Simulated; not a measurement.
# Magnetic state of BaCoSO from several starts

Does BaCoSO prefer parallel or opposed moments?

Program: an electronic-structure code. Level of theory: PBE with U = 3.5 eV on Co d; plane-wave spin-polarised DFT, collinear, PAW, self-consistent single point; PAW set soft_1. Results are calculated unless marked as measured.

**Measured values to reproduce.**

For BaCoSO, orthorhombic, BaZnSO type (powder from earlier work), “Magnetic and Electronic Properties of Single-Crystalline BaCoSO” (2019, arxiv:1911.03076) quotes earlier work: moment (Co ordered moment, earlier neutron powder diffraction) 2.75 ± 0.02 μB [Literature value quoted for comparison; measurement temperature not stated; this work's …].

This is a report of a sequence of runs, with most program output left out.

In doubt: warnings of the run leave room for a lower electronic state (step 2), so energies may not be the lowest and differences between runs may mislead.

## Step 1: The starting structure

It takes space group Cmcm (No. 63, orthorhombic). The conventional cell has a = 4.035 Å, b = 12.914 Å, c = 6.180 Å, α = 90.00°, β = 90.00°, γ = 90.00°. Nearest to Ba lie 4 O at 2.93 Å and 5 S at 3.24 to 3.93 Å and 7 Co at 3.36 to 3.77 Å. Nearest to Co lie 2 O at 1.97 Å and 2 S at 2.37 Å. S has 2 Co at 2.37 Å and 5 Ba at 3.24 to 3.93 Å nearest. O has 2 Co at 1.97 Å and 4 Ba at 2.93 Å nearest. Farther neighbours and most contacts between anions are not listed.

## Step 2: Start 1: ferro ++

The first start has every moment pointing the same way.

File input.yaml:

```yaml
crystal:
  lattice:
    - [2.01771, -6.456897, 0.0]
    - [2.01771, 6.456897, 0.0]
    - [0.0, 0.0, 6.179544]
  atoms:
    - { symbol: Ba, position: [0.613622, 0.386378, 0.25] }
    - { symbol: Ba, position: [0.386378, 0.613622, 0.75] }
    - { symbol: Co, position: [0.905639, 0.094361, 0.25], spin: 3.0 }
    - { symbol: Co, position: [0.094361, 0.905639, 0.75], spin: 3.0 }
    - { symbol: S, position: [0.309567, 0.690433, 0.25] }
    - { symbol: S, position: [0.690433, 0.309567, 0.75] }
    - { symbol: O, position: [0.0, 0.0, 0.5] }
    - { symbol: O, position: [0.0, 0.0, 0.0] }
magnetization:
  spin_polarized: true
kpoints:
  mp_grid: { grid: [6, 6, 6] }
hamiltonian:
  xc: pbe
  hubbard:
    sites: [{ species: Co, l: d, u_eff: 3.5 }]
    projectors: ortho-atomic
  pseudopotentials: { kind: paw, paw: { folder: soft_1 } }
scf:
  occupations: { method: fermi_dirac, width: 0.05 }
checkpoint:
  write: ground.run
  compress: false
  write_wavefunctions: false
  write_every: 100000
```

Command:

```
dft run input.yaml --threads 4 --pin off --max-ram 15360MiB --backend cpu --events-out ev --progress --plain --runs-dir out
```

Run time: 2.6 min. Hardware: 4 threads of Arm Neoverse N1, shared host; peak memory 2.3 GiB; 9.8 min of CPU time.

Site moment by atom:

```csv
atom,site moment (μB)
Ba1,0.01
Ba2,0.01
Co3,2.38
Co4,2.38
S5,0.07
S6,0.07
O7,0.15
O8,0.15
```

The run ends ferromagnetic, with moments up to 2.38 μB.

## Step 3: Start 2: antiferro +−

Now an order with opposed moments, at the same cutoff and smearing.

The shells start from the occupation matrices of the lowest run so far, in the hope that the orders share one orbital state.

File input.yaml:

```yaml
crystal:
  lattice:
    - [2.01771, -6.456897, 0.0]
    - [2.01771, 6.456897, 0.0]
    - [0.0, 0.0, 6.179544]
  atoms:
    - { symbol: Ba, position: [0.613622, 0.386378, 0.25] }
    - { symbol: Ba, position: [0.386378, 0.613622, 0.75] }
    - { symbol: Co, position: [0.905639, 0.094361, 0.25], spin: 3.0 }
    - { symbol: Co, position: [0.094361, 0.905639, 0.75], spin: -3.0 }
    - { symbol: S, position: [0.309567, 0.690433, 0.25] }
    - { symbol: S, position: [0.690433, 0.309567, 0.75] }
    - { symbol: O, position: [0.0, 0.0, 0.5] }
    - { symbol: O, position: [0.0, 0.0, 0.0] }
magnetization:
  spin_polarized: true
kpoints:
  mp_grid: { grid: [6, 6, 6] }
hamiltonian:
  xc: pbe
  hubbard:
    occupation_matrices:
      a2_more:
        matrix:
          - [0.9944, 0.0, 0.0, 0.0031, 0.0]
          - [0.0, 0.9962, 0.0, 0.0, 0.0]
          - [0.0, 0.0, 0.9897, 0.0, 0.0]
          - [0.0031, 0.0, 0.0, 0.9907, 0.0]
          - [0.0, 0.0, 0.0, 0.0, 0.9931]
      a2_less:
        matrix:
          - [0.2944, 0.0, 0.0, 0.3224, 0.0]
          - [0.0, 0.9872, 0.0, 0.0, 0.0]
          - [0.0, 0.0, 0.1367, 0.0, 0.0]
          - [0.3224, 0.0, 0.0, 0.8306, 0.0]
          - [0.0, 0.0, 0.0, 0.0, 0.139]
      a3_more:
        matrix:
          - [0.9944, 0.0, 0.0, 0.0031, 0.0]
          - [0.0, 0.9962, 0.0, 0.0, 0.0]
          - [0.0, 0.0, 0.9897, 0.0, 0.0]
          - [0.0031, 0.0, 0.0, 0.9907, 0.0]
          - [0.0, 0.0, 0.0, 0.0, 0.9931]
      a3_less:
        matrix:
          - [0.2944, 0.0, 0.0, 0.3224, 0.0]
          - [0.0, 0.9872, 0.0, 0.0, 0.0]
          - [0.0, 0.0, 0.1367, 0.0, 0.0]
          - [0.3224, 0.0, 0.0, 0.8306, 0.0]
          - [0.0, 0.0, 0.0, 0.0, 0.139]
    sites:
      - { site: 2, l: d, u_eff: 3.5, starting_ns: [{ spin: up, occupation_matrix: a2_more }, { spin: down, occupation_matrix: a2_less }] }
      - { site: 3, l: d, u_eff: 3.5, starting_ns: [{ spin: up, occupation_matrix: a3_less }, { spin: down, occupation_matrix: a3_more }] }
    projectors: ortho-atomic
  pseudopotentials: { kind: paw, paw: { folder: soft_1 } }
scf:
  occupations: { method: fermi_dirac, width: 0.05 }
  lower_state_search: "off"
checkpoint:
  write: ground.run
  compress: false
  write_wavefunctions: false
  write_every: 100000
```

It took 71 s on 4 threads; peak memory 1 GiB.

Site moment by atom:

```csv
atom,site moment (μB)
Ba1,0.00
Ba2,0.00
Co3,2.32
Co4,-2.32
S5,0.05
S6,-0.05
O7,0.00
O8,0.00
```

The run ends antiferromagnetic, with moments up to 2.32 μB, 18.9 meV an atom below the first run in free energy.

## Step 4: Run 3 (ferro ++)

The density is converged from the given moments; the state reached depends on that start.

An open shell under U can end in several orbital states, so this order is run again from the occupation matrices of the lowest run so far.

File input.yaml:

```yaml
crystal:
  lattice:
    - [2.01771, -6.456897, 0.0]
    - [2.01771, 6.456897, 0.0]
    - [0.0, 0.0, 6.179544]
  atoms:
    - { symbol: Ba, position: [0.613622, 0.386378, 0.25] }
    - { symbol: Ba, position: [0.386378, 0.613622, 0.75] }
    - { symbol: Co, position: [0.905639, 0.094361, 0.25], spin: 3.0 }
    - { symbol: Co, position: [0.094361, 0.905639, 0.75], spin: 3.0 }
    - { symbol: S, position: [0.309567, 0.690433, 0.25] }
    - { symbol: S, position: [0.690433, 0.309567, 0.75] }
    - { symbol: O, position: [0.0, 0.0, 0.5] }
    - { symbol: O, position: [0.0, 0.0, 0.0] }
magnetization:
  spin_polarized: true
kpoints:
  mp_grid: { grid: [6, 6, 6] }
hamiltonian:
  xc: pbe
  hubbard:
    occupation_matrices:
      a2_more:
        matrix:
          - [0.9921, 0.0, 0.0, 0.0033, 0.0]
          - [0.0, 0.9947, 0.0, 0.0, 0.0]
          - [0.0, 0.0, 0.986, 0.0, 0.0]
          - [0.0033, 0.0, 0.0, 0.9892, 0.0]
          - [0.0, 0.0, 0.0, 0.0, 0.9917]
      a2_less:
        matrix:
          - [0.2979, 0.0, 0.0, 0.3116, 0.0]
          - [0.0, 0.9899, 0.0, 0.0, 0.0]
          - [0.0, 0.0, 0.1626, 0.0, 0.0]
          - [0.3116, 0.0, 0.0, 0.8412, 0.0]
          - [0.0, 0.0, 0.0, 0.0, 0.1365]
      a3_more:
        matrix:
          - [0.9921, 0.0, 0.0, 0.0033, 0.0]
          - [0.0, 0.9947, 0.0, 0.0, 0.0]
          - [0.0, 0.0, 0.986, 0.0, 0.0]
          - [0.0033, 0.0, 0.0, 0.9892, 0.0]
          - [0.0, 0.0, 0.0, 0.0, 0.9917]
      a3_less:
        matrix:
          - [0.2979, 0.0, 0.0, 0.3116, 0.0]
          - [0.0, 0.9899, 0.0, 0.0, 0.0]
          - [0.0, 0.0, 0.1626, 0.0, 0.0]
          - [0.3116, 0.0, 0.0, 0.8412, 0.0]
          - [0.0, 0.0, 0.0, 0.0, 0.1365]
    sites:
      - { site: 2, l: d, u_eff: 3.5, starting_ns: [{ spin: up, occupation_matrix: a2_more }, { spin: down, occupation_matrix: a2_less }] }
      - { site: 3, l: d, u_eff: 3.5, starting_ns: [{ spin: up, occupation_matrix: a3_more }, { spin: down, occupation_matrix: a3_less }] }
    projectors: ortho-atomic
  pseudopotentials: { kind: paw, paw: { folder: soft_1 } }
scf:
  occupations: { method: fermi_dirac, width: 0.05 }
  lower_state_search: "off"
checkpoint:
  write: ground.run
  compress: false
  write_wavefunctions: false
  write_every: 100000
```

It took 37 s on 4 threads; peak memory 1 GiB; 2.4 min of CPU time.

Site moment by atom:

```csv
atom,site moment (μB)
Ba1,0.01
Ba2,0.01
Co3,2.38
Co4,2.38
S5,0.07
S6,0.07
O7,0.15
O8,0.15
```

The run ends ferromagnetic, with moments up to 2.38 μB.

It ends on the same state as the earlier run of this order.

## Step 5: Energies of the orders

Lowest of the starts tried; no proof of the ground state. Ranking, by row:

```csv
typed order,final state,order kept,energy over the lowest (meV an atom),energy (meV a magnetic atom),largest moment (μB),net moment (μB a cell),atoms
antiferro +-,antiferromagnetic,yes,0,0,2.323,0,8
ferro ++,ferromagnetic,yes,18.88,75.5,2.381,6,8
```

## Step 6: Summary of results

```
lowest state found                : antiferromagnetic (typed antiferro +−)
largest site moment in that state : 2.32 μB
net moment a cell in that state   : 0 μB
next state                        : ferromagnetic, 75.5 meV a magnetic atom higher
```

**Reading.** Of the runs that finished, the antiferromagnetic state from the start «antiferro +−» lies lowest, with moments up to 2.32 μB, 76 meV a magnetic atom below the next, a ferromagnetic state. The moments on Co change by no more than 3 % between the orders, so they keep their size. A coupling run on the lowest state with moments reads a negative rotation (-33 meV a cell at q = (0.20, 0.30, 0.00) of its cell, a point of a coarse mesh), so another order, collinear or not, may lie lower; for orders in the ranking the self-consistent energies outweigh this reading.

Caveats: Only 2 distinct collinear end states were compared; further patterns, canted and longer-period orders are not in the ranking. Computed site moments are spin alone, inside a sphere; measured ones hold the orbital part as well. The cell is a computed entry of a database, at its computed volume; whether it is the phase that this substance takes at low temperature was not checked, so the results belong to this structure alone. The program's own search for lower states was off in the run that this rests on.

Calculation against experiment:

| quantity | measured | PBE with U = 3.5 eV on Co d |
| --- | --- | --- |
| moment (Co) (μB) | 2.75 | 2.32 (-15.5 %) |

Measured values from arxiv:1911.03076 (2019).

How well it matches: The moment is off by -15.5 %. No cell relaxation is part of this session.

[Logs and program files are shortened in this print: banners, set-up blocks, solver, clock and traceback lines can be left out without a mark of their own.]

[Logs are printed without paths, hosts, clocks, repeated set-up lines and the standing remarks that a program may print on its own settings, such as how far it seeks lower states.]

[Hosts, paths, dates, database ids (printed as entryN), source tags and the programs' standing remarks are cut or masked in the printed files.]

[Where a cell is said to come from a database of computed structures, the database is the Materials Project.]
